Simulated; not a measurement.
# Calculated records

**Anharmonic phonons and stability of BAs (F-43m)**

The structure is cubic, space group F-43m (No. 216). The conventional cell has a = 4.732 Å, b = 4.732 Å, c = 4.732 Å, α = 90.00°, β = 90.00°, γ = 90.00°. Nearest to B lie 4 As at 2.05 Å. As has 4 B at 2.05 Å nearest. Farther neighbours are not listed.

- method: DFT LDA, scalar-relativistic, plane waves, PAW; PAW set soft_1
- program: unnamed code
- settings of one run: cutoff 420 eV, 6×6×6 k-mesh, fixed occupations, search for lower states off, temperatures (100, 300, 600) K, max frames 96, frequency error target 3 cm⁻¹ or %, atoms in the supercell 16, 2×2×2 supercell, PAW set soft 1
- cost: 5 runs, 2.8 min in all on 8 threads of Arm Neoverse V2, shared host (the runs of this entry)
- notes: The program’s warnings: phonon interpolation lacks dipole term. The pressure column includes 0.052 GPa of the lattice at rest on the supercell’s coarser k-mesh; in the Gaussian the ions’ motion adds +1.61 GPa at 600 K, from the supercell’s own modes alone. The cell is held fixed, the 16-atom supercell samples only its own wavevectors, and LO–TO splitting and linewidths are not included; the verdicts are statistical.
- 100 K: stable; softest mode 136 cm⁻¹ (harmonic 138); pressure 1.07 GPa
- 300 K: stable; softest mode 136 cm⁻¹ (harmonic 138); pressure 1.18 GPa
- 600 K: stable; softest mode 135 cm⁻¹ (harmonic 138); pressure 1.66 GPa

At fixed cell BAs is judged stable at 100 K, stable at 300 K and stable at 600 K. The crystal is harmonically stable on these wavevectors; at fixed cell its lowest frequency is 138 cm⁻¹ in the harmonic picture and 135 cm⁻¹ from the free energy at 600 K.

[Hosts, paths, dates, database ids (printed as entryN), source tags and the programs' standing remarks are cut or masked in the printed files.]

[A step with changed settings may run another functional than the one named; its input shows which.]
